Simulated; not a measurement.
# V_N (+1) in a 42-atom cell of Si3N4 (P6_3/m), part 2 of 2

Aim: the structure, spin and electronic states of V_N in Si3N4 (P6_3/m) with charge +1. The model is a cell of 42 host atoms with 1 N taken out.

Plane-wave PAW DFT, PBEsol and HSE06; relaxation and single points of a defect supercell at fixed charge in a uniform background.

So far. Step 3 (Single point): Under PBEsol at the zone centre alone the largest force component on this structure is 0.41 eV/Å, so it isn't at rest in these settings. Filled and empty levels lie 2.88 eV apart.

### Step 4. Single point

Level of this step: plane-wave PAW DFT, PBEsol; single point of a supercell at fixed charge in a uniform background; PAW set soft_1.

This run also reports how far each state near the gap is spread.

The sampling is now one point at (¼, ¼, ¼).

File qp1.quarter/input.yaml:

```yaml
crystal:
  checkpoint: "../qp1.relax.run"
  host: checkpoint
total_charge: 1
basis:
  ecutwfc: 420
  xc_grid: 2
hamiltonian:
  xc: pbesol
  pseudopotentials: { kind: paw, paw: { folder: soft_1 }, xc_functional: pbe }
kpoints:
  mp_grid: { grid: [1, 1, 1], shift: [0.25, 0.25, 0.25] }
scf:
  occupations: { method: fixed }
  max_iter: 100
output:
  forces: true
  charged_corrections:
    epsilon: [4.29, 4.29, 4.37]
    static_epsilon: [8.29, 8.29, 8.25]
    defect_position: [0.669991, 0.699607, 0.416667]
  eigenvalues: true
  eigenstates: { localisation: true }
  populations: true
checkpoint:
  read: "../qp1.relax.run"
  write: "../qp1.quarter.run"
  compress: false
  write_wavefunctions: false
  write_every: 100000
```

On the command line:

```bash
$ dft run input.yaml --threads 8 --pin off --max-ram 18841MiB --backend cpu --events-out ev --progress --plain --runs-dir out
```

Numbers of over 12 decimals in the logs are rounded to 6 here.

The log of the run:

```text
[...]
Crystal: 41 atoms, lattice volume = 439.543 Å³
Basis set: ecut = 420 eV, 8663 PW (Γ), exchange–correlation on 108×108×120 points (8 copies of the dense FFT grid, shifted against one another)
Bands: 134, of which v1, the nominal top of the filled ones, is band 93 counted from 1 (92 counted from 0)
Symmetry: 1 space group operations
[...]
k-points: 1
[...]
SCF iter   1: F=—  HF=-19947.546323 eV  |F-HF|=—  |Δ(HF+E_count)|=         —  Δρ=2.18e-6  dr2=2.32e-8  ethr=3.95e-11  ⟨swp⟩=3.0  Hψ=318  notcnv=0
[...]
SCF iter   2: F=-19947.546323 eV  HF=-19947.546323 eV  |F-HF|=3.61e-9  |Δ(HF+E_count)|=   2.63e-9  Δρ=1.15e-6  dr2=7.29e-9  ethr=1.25e-11  ⟨swp⟩=3.0  Hψ=323  notcnv=0
SCF 1 converged in 2 iterations: F = -19947.546323 eV  dr2 = 7.29e-9
[...]
SCF converged after 2 iterations
Free energy (F): -19947.546323 eV
[...]
[... 1 atom left out ...]
  atom  19  Si    -0.00811101     0.00454014    -0.00345180
  [... 1 atom left out ...]
  atom  21  N      0.00103204    -0.00292168    -0.00231798
  atom  22  N      0.00789430     0.00060711     0.00122208
  atom  23  N     -0.00039904    -0.00178030    -0.00065023
  [... 3 atoms left out ...]
  atom  27  N      0.00302720     0.00259581     0.00092538
  [... 14 atoms left out ...]
  max |Σ_I F_I| component: 9.06e-5 eV/Å
[...]
--- Band table (eV) ---
[...]
--- Löwdin populations: 41 sites ---
  site symbol       q [e]
     0     Si      2.6327
     1     Si      2.6301
  [... 2 atoms left out ...]
     4     Si      2.9080
  [... 1 atom left out ...]
     6      N      5.8720
  [... 1 atom left out ...]
     8      N      5.8609
  [... 4 atoms left out ...]
    13      N      5.8676
  [... 2 atoms left out ...]
    16     Si      2.8028
  [... 1 atom left out ...]
    18     Si      2.9094
  [... 1 atom left out ...]
    20      N      5.8711
    21      N      5.8811
    22      N      5.8623
  [... 3 atoms left out ...]
    26      N      5.8671
  [... 14 atoms left out ...]
  spilling = 0.014059 (of n_electrons = 186.000000)
[key lines of the parts left out:]
Fermi energy:    7.516215 eV
```

Elapsed: 1.7 s, on 8 threads of Arm Neoverse V1, shared host; peak memory 0.62 GiB; 9.7 s of CPU time.

From eigenstates.tsv, first k-point; energies on the run's zero. The participation number counts the atoms that a state is spread over, of 41; bands count from 0.

| spin | band | energy (eV) | occupation | participation | largest share on | share |
| --- | --- | --- | --- | --- | --- | --- |
| both | 87 | 6.788 | 2.00 | 19.8 | N14 | 0.10 |
| both | 88 | 6.976 | 2.00 | 16.8 | N41 | 0.14 |
| both | 89 | 7.191 | 2.00 | 18.1 | N38 | 0.14 |
| both | 90 | 7.277 | 2.00 | 18.0 | N8 | 0.15 |
| both | 91 | 7.367 | 2.00 | 8.5 | N34 | 0.22 |
| both | 92 | 7.516 | 2.00 | 13.2 | N35 | 0.17 |
| both | 93 | 10.371 | 0.00 | 6.7 | Si19 | 0.27 |
| both | 94 | 10.480 | 0.00 | 6.8 | Si17 | 0.32 |
| both | 95 | 12.217 | 0.00 | 20.1 | Si17 | 0.12 |
| both | 96 | 12.805 | 0.00 | 36.9 | Si20 | 0.05 |
| both | 97 | 12.959 | 0.00 | 32.8 | Si20 | 0.06 |

Under PBEsol at one point at (¼, ¼, ¼), the highest filled state is spread over 13 of 41 atoms, and the lowest empty one, 2.86 eV above it, is spread over 7 of 41 atoms.

Löwdin populations of the atoms near the centre, and their excess over far atoms of the same element, which can also hold differences between inequivalent host sites (the log counts sites from 0):

| atom | distance from the centre (Å) | electrons | excess |
| --- | --- | --- | --- |
| Si19 | 1.72 | 2.909 | 0.277 |
| Si5 | 1.73 | 2.908 | 0.276 |
| Si17 | 1.84 | 2.803 | 0.171 |
| N22 | 2.77 | 5.881 | -0.010 |
| N27 | 2.77 | 5.867 | -0.024 |
| N14 | 2.78 | 5.868 | -0.024 |
| N23 | 2.79 | 5.862 | -0.029 |
| N9 | 2.79 | 5.861 | -0.030 |

### Step 5. Single point

The relaxed structure is kept and the sampling changed to a 2×2×2 shifted mesh.

The sampling is now a 2×2×2 shifted mesh.

qp1.mesh/input.yaml, as its differences from qp1.quarter/input.yaml of step 4:

```diff
@@ -11,3 +11,3 @@
 kpoints:
-  mp_grid: { grid: [1, 1, 1], shift: [0.25, 0.25, 0.25] }
+  mp_grid: { grid: [2, 2, 2], shift: [0.5, 0.5, 0.5] }
 scf:
@@ -22,7 +22,5 @@
   eigenvalues: true
-  eigenstates: { localisation: true }
-  populations: true
 checkpoint:
   read: "../qp1.relax.run"
-  write: "../qp1.quarter.run"
+  write: "../qp1.mesh.run"
   compress: false
```

The log of the run:

```text
[...]
Crystal: 41 atoms, lattice volume = 439.543 Å³
Basis set: ecut = 420 eV, 8663 PW (Γ), exchange–correlation on 108×108×120 points (8 copies of the dense FFT grid, shifted against one another)
Bands: 134, of which v1, the nominal top of the filled ones, is band 93 counted from 1 (92 counted from 0)
Symmetry: 1 space group operations
[...]
k-points: 4 of 8 (time reversal used)
[...]
SCF iter   7: F=-19947.352104 eV  HF=-19947.352104 eV  |F-HF|=6.36e-8  |Δ(HF+E_count)|=   2.75e-7  Δρ=2.35e-6  dr2=4.82e-8  ethr=5.38e-11  ⟨swp⟩=19.0  Hψ=3814  notcnv=0
SCF 1 converged in 7 iterations: F = -19947.352104 eV  dr2 = 4.82e-8
[...]
SCF converged after 7 iterations
Free energy (F): -19947.352104 eV
[...]
Internal energy: -19947.352104 eV  (E = F + TS)
E sigma→0 (E₀):  -19947.352104 eV
Fermi energy:    7.668087 eV
[...]
--- Forces (eV/Å), atoms counted from 1 ---
  atom   1  Si    -0.14174938    -0.11082652     0.00629640
  atom   2  Si    -0.04084080     0.06709044    -0.02116485
  [... 2 atoms left out ...]
  atom   5  Si     0.05509215    -0.06853338    -0.01866734
  [... 1 atom left out ...]
  atom   7  N     -0.02690697    -0.01464731     0.00795900
  [... 1 atom left out ...]
  atom   9  N      0.08276583     0.08632136    -0.01829094
  [... 4 atoms left out ...]
  atom  14  N     -0.03257999     0.12418591     0.03376311
  [... 2 atoms left out ...]
  atom  17  Si     0.03272090    -0.00083928    -0.00889513
  [... 1 atom left out ...]
  atom  19  Si     0.02145100    -0.04515510    -0.00323137
  [... 1 atom left out ...]
  atom  21  N     -0.02650829    -0.00409205     0.00577763
  atom  22  N      0.02063781     0.02825065    -0.00613286
  atom  23  N      0.07963051     0.07302420    -0.00580325
  [... 3 atoms left out ...]
  atom  27  N     -0.02509135     0.09497664     0.00253360
  [... 14 atoms left out ...]
  max |Σ_I F_I| component: 9.21e-6 eV/Å
[...]
--- Band table (eV) ---
[...]
[... further k-points left out ...]
```

The job ended after 7.2 s (8 threads; peak memory 1.3 GiB).

Under PBEsol at a 2×2×2 shifted mesh the largest force component on this structure is 0.14 eV/Å, so it isn't at rest in these settings. Filled and empty levels lie 2.70 eV apart.

### Step 6. Levels and charges at this geometry, HSE06

Exact exchange opens the gap and lessens the self-interaction that spreads bound carriers; this run is a single point, since a relaxation would cost many times more. This run also reports how far each state near the gap is spread.

The sampling is now the zone centre alone.

File qp1.hyb/input.yaml:

```yaml
crystal:
  checkpoint: "../qp1.relax.run"
  host: checkpoint
total_charge: 1
basis:
  ecutwfc: 420
  xc_grid: 2
hamiltonian:
  xc: hse06
  pseudopotentials: { kind: paw, paw: { folder: soft_1 } }
kpoints:
  mp_grid: { grid: [1, 1, 1] }
scf:
  occupations: { method: fixed }
  max_iter: 100
output:
  forces: true
  charged_corrections:
    epsilon: [4.29, 4.29, 4.37]
    static_epsilon: [8.29, 8.29, 8.25]
    defect_position: [0.669991, 0.699607, 0.416667]
  eigenvalues: true
  eigenstates: { localisation: true }
  populations: true
checkpoint:
  read: "../qp1.relax.run"
  write: "../qp1.hyb.run"
  compress: false
  write_wavefunctions: false
  write_every: 100000
```

The log of the run:

```text
[...]
Warning: checkpoint.read: hamiltonian.xc differs: saved pbesol, current hse06; the SCF iterates under this deck's functional from the saved state
[...]
exact exchange: scf.exx.singularity resolves to wigner_seitz, which cuts the screened interaction at the faces of the exchange supercell's Wigner-Seitz cell, so that each pair interacts once, at the shortest of its separations (the periodic images that this [...]
[...]
davidson cushion auto → on  (no smearing: the cushion is to keep the highest requested band from converging to the state above it; pin scf.eigensolver.cushion to override)
Crystal: 41 atoms, lattice volume = 439.543 Å³
Basis set: ecut = 420 eV, 8663 PW (Γ), exchange–correlation on 108×108×120 points (8 copies of the dense FFT grid, shifted against one another)
Bands: 134, of which v1, the nominal top of the filled ones, is band 93 counted from 1 (92 counted from 0)
Symmetry: 1 space group operations
[...]
k-points: 1
[...]
[... 1 atom left out ...]
  atom  19  Si    -0.14216400     0.10115873     0.32710711
  [... 1 atom left out ...]
  atom  21  N     -0.05986625     0.03591486    -0.17694712
  atom  22  N      0.00871102     0.20017216    -0.00593236
  atom  23  N      0.01475107     0.04181565    -0.12866862
  [... 3 atoms left out ...]
  atom  27  N     -0.00784487     0.31054676    -0.40367968
  [... 14 atoms left out ...]
  max |Σ_I F_I| component: 3.37e-5 eV/Å
[...]
--- Band table (eV) ---
[...]
--- Löwdin populations: 41 sites ---
  site symbol       q [e]
     0     Si      2.5537
     1     Si      2.5517
  [... 2 atoms left out ...]
     4     Si      2.8486
  [... 1 atom left out ...]
     6      N      5.9259
  [... 1 atom left out ...]
     8      N      5.9140
  [... 4 atoms left out ...]
    13      N      5.9204
  [... 2 atoms left out ...]
    16     Si      2.7511
  [... 1 atom left out ...]
    18     Si      2.8502
  [... 1 atom left out ...]
    20      N      5.9259
    21      N      5.9344
    22      N      5.9140
  [... 3 atoms left out ...]
    26      N      5.9204
  [... 14 atoms left out ...]
  spilling = 0.014517 (of n_electrons = 186.000000)
[key lines of the parts left out:]
Free energy (F): -20334.890043 eV
Fermi energy:    6.876214 eV
```

Wall time 11 s (8 threads); peak memory 0.87 GiB.

Under HSE06 at the zone centre alone the largest force component on this structure is 0.44 eV/Å, so it isn't at rest in these settings.

Under HSE06 at the zone centre alone, the highest filled state is spread over 9 of 41 atoms, and the lowest empty one, 4.22 eV above it, is spread over 6 of 41 atoms.

### Step 7. Single point

Exact exchange opens the gap and lessens the self-interaction that spreads bound carriers; this run is a single point, since a relaxation would cost many times more.

The sampling is now one point at (¼, ¼, ¼).

qp1.hybq/input.yaml, as its differences from qp1.hyb/input.yaml of step 6:

```diff
@@ -11,3 +11,3 @@
 kpoints:
-  mp_grid: { grid: [1, 1, 1] }
+  mp_grid: { grid: [1, 1, 1], shift: [0.25, 0.25, 0.25] }
 scf:
@@ -22,7 +22,5 @@
   eigenvalues: true
-  eigenstates: { localisation: true }
-  populations: true
 checkpoint:
   read: "../qp1.relax.run"
-  write: "../qp1.hyb.run"
+  write: "../qp1.hybq.run"
   compress: false
```

The log of the run:

```text
[...]
Warning: kpoints.mp_grid.shift: disabling space-group detection — at a shift other than 0 and half a step a hybrid functional's run that is held to the crystal's symmetry can end above its lowest state, and by default nothing tells of it, so the full k-mesh [...]
[...]
Crystal: 41 atoms, lattice volume = 439.543 Å³
Basis set: ecut = 420 eV, 8663 PW (Γ), exchange–correlation on 108×108×120 points (8 copies of the dense FFT grid, shifted against one another)
Bands: 134, of which v1, the nominal top of the filled ones, is band 93 counted from 1 (92 counted from 0)
Symmetry: 1 space group operations
k-points: 1
[...]
SCF iter   4: F=-20326.316143 eV  HF=-20326.316414 eV  |F-HF|=2.71e-4  |Δ(HF+E_count)|=   1.80e-4  Δρ=3.50e-4  dr2=5.61e-4  ethr=9.95e-7  ⟨swp⟩=4.0  Hψ=348  notcnv=0
SCF 1 stopped early in 4 iterations: F = -20326.316143 eV  dr2 = 5.61e-4
[...]
Frozen-core exchange: fock
[...]
E sigma→0 (E₀):  -20335.897088 eV
Fermi energy:    6.734212 eV
[...]
--- Forces (eV/Å), atoms counted from 1 ---
  atom   1  Si    -0.02504550    -0.02365424    -0.01105239
  atom   2  Si    -0.00031469    -0.04296432    -0.01459317
  [... 2 atoms left out ...]
  atom   5  Si    -0.20269363     0.14942759    -0.23755007
  [... 1 atom left out ...]
  atom   7  N      0.06571049     0.01420528     0.03168744
  [... 1 atom left out ...]
  atom   9  N     -0.12368906    -0.05027511     0.09374157
  [... 4 atoms left out ...]
  atom  14  N      0.02082724     0.00569904     0.04304533
  [... 2 atoms left out ...]
  atom  17  Si     0.27859739    -0.08825697    -0.00210641
  [... 1 atom left out ...]
  atom  19  Si    -0.21000818     0.15381207     0.23009858
  [... 1 atom left out ...]
  atom  21  N      0.06476853     0.01599914    -0.02787898
  atom  22  N      0.00249434     0.11475896     0.00001258
  atom  23  N     -0.12467808    -0.05433728    -0.09743385
  [... 3 atoms left out ...]
  atom  27  N      0.02302332     0.00520595    -0.03419660
  [... 14 atoms left out ...]
  max |Σ_I F_I| component: 4.34e-5 eV/Å
[...]
--- Band table (eV) ---
[...]
[key lines of the parts left out:]
Free energy (F): -20335.897088 eV
```

It took 23 s on 8 threads; peak memory 0.98 GiB; 2.7 min of CPU time.

Under HSE06 at one point at (¼, ¼, ¼) the largest force component on this structure is 0.28 eV/Å, so it isn't at rest in these settings. Filled and empty levels lie 4.11 eV apart, against 2.86 eV under PBEsol at the same k-points.

From the caveats of place-levels on the HSE06 run of this state at one point at (¼, ¼, ¼), each cut to its opening words:

- charge +1: how wide its charge is, is not read beside other atoms or cores, and a band state would take no correction
- charge +1: its displacements don't fall off away from the defect: farther atoms stand 0.015 Å off the host's places

### Step 8. Outcome

| Item | Value |
| --- | --- |
| charge | +1 |
| total moment | none, the run has no spin polarisation |
| energy gained in the first finished relaxation of this state as set up | 0.97 eV, from the randomly displaced start |
| largest displacement from the ideal sites (PBEsol) | 0.09 Å |
| atoms nearest to the centre (PBEsol) | Si 1.72, Si 1.73, Si 1.84, N 2.77, N 2.77, N 2.78, N 2.79, N 2.79 Å |
| correction by place-levels, image charge and alignment (HSE06) | 0.09 eV |
| highest filled state at the first k-point (PBEsol, one point at (¼, ¼, ¼)) | spread over 13 of 41 atoms |
| lowest empty state at the first k-point (PBEsol, one point at (¼, ¼, ¼)) | 2.86 eV above it, spread over 7 of 41 atoms |
| highest filled state at the first k-point (HSE06, zone centre alone) | spread over 9 of 41 atoms |
| lowest empty state at the first k-point (HSE06, zone centre alone) | 4.22 eV above it, spread over 6 of 41 atoms |

In words: At charge +1 the cell relaxes by 0.97 eV from its start (a figure that depends in part on that start) in its first finished relaxation; after the last one (PBEsol) atoms stand up to 0.09 Å from the ideal sites; at the first k-point (PBEsol, one point at (¼, ¼, ¼)) the highest filled state is spread over 13 of 41 atoms and the lowest empty one lies 2.86 eV above it. place-levels (HSE06) holds charge +1 at 0 μB, and puts (+1/0) at 2.40 eV above the valence top, with a gap of 5.75 eV. The energy fell by 0.968 eV from the randomly displaced start; against the sites as typed, Si17 ends farthest off, by 0.09 Å, once the mean shift is taken out. Under PBEsol at the zone centre alone the largest force component on this structure is 0.41 eV/Å, so it isn't at rest in these settings. Under PBEsol at a 2×2×2 shifted mesh the largest force component on this structure is 0.14 eV/Å, so it isn't at rest in these settings. Under HSE06 at the zone centre alone the largest force component on this structure is 0.44 eV/Å, so it isn't at rest in these settings. Limits (PBEsol results): one k-point off the zone centre stands for the whole zone; the images are only 7.6 Å apart; PBEsol makes the gap too small and tends to spread out bound carriers.

[Logs are printed without paths, hosts, clocks, repeated set-up lines and the standing remarks that a program may print on its own settings, such as how far it seeks lower states.]

[Hosts, paths, dates, database ids (printed as entryN), source tags and the programs' standing remarks are cut or masked in the printed files.]

[A defect's name tells the site on which it was built; relaxed atoms can leave that site.]

[For some hosts the program warned that the k-mesh of the response run may be too coarse for force constants and the static dielectric constant; such warnings are not shown here.]
